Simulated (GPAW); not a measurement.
Planning a run of GPAW 26.7.0 on H6PbCBr3N (Pm). The input:

```python
import json
import numpy as np
from gpaw.mpi import world
from gpaw import GPAW

calc = GPAW('gs.gpw').fixed_density(kpts={'size': (4, 4, 4), 'gamma': True},
    nbands=280,
    convergence={'bands': 240},
    txt='nscf.txt')
calc.write('full.gpw', mode='all')
res = {}
kpts = calc.get_ibz_k_points()
res['kpts'] = kpts
res['eigenvalues'] = [calc.get_eigenvalues(kpt=k) for k in range(len(kpts))]
res['n_electrons'] = calc.get_number_of_electrons()

if world.rank == 0:
    with open('result.json', 'w') as f:
        json.dump(res, f, default=lambda x: x.tolist())
```

```sh
mpirun -n 4 gpaw python run.py
```

The stored states that it reads are on a 4×4×4 mesh. It takes space group Pm (No. 6, monoclinic). The conventional cell has a = 6.039 Å, b = 6.060 Å, c = 6.128 Å, α = 90.00°, β = 90.07°, γ = 90.00°. Nearest to H lie 1 N at 1.04 Å. H has 1 C at 1.09 Å nearest. Nearest to H lie 1 C at 1.10 Å. Nearest to Pb lie 6 Br at 2.98 to 3.11 Å. C has 3 H at 1.09 to 1.10 Å and 1 N at 1.49 Å nearest. Farther neighbours and most contacts between anions are not listed.

Q: How long will it take on 4 MPI ranks of Intel Xeon Platinum 8559C (Emerald Rapids), shared host, and how much memory?

It took 5.9 min; on shared hardware allow 2.9 min to 12 min. Peak host memory was 2.5 GiB.

[Paths, hosts, dates, memory and timing lines, banners, echoed tables and standing remarks are left out of the program output.]

[Logs are printed without paths, hosts, clocks, repeated set-up lines and the standing remarks that a program may print on its own settings, such as how far it seeks lower states.]

[Runs of the session that timed out or met a known fault of the program may be left out.]

[Hosts, paths, dates, database ids (printed as entryN), source tags and the programs' standing remarks are cut or masked in the printed files.]
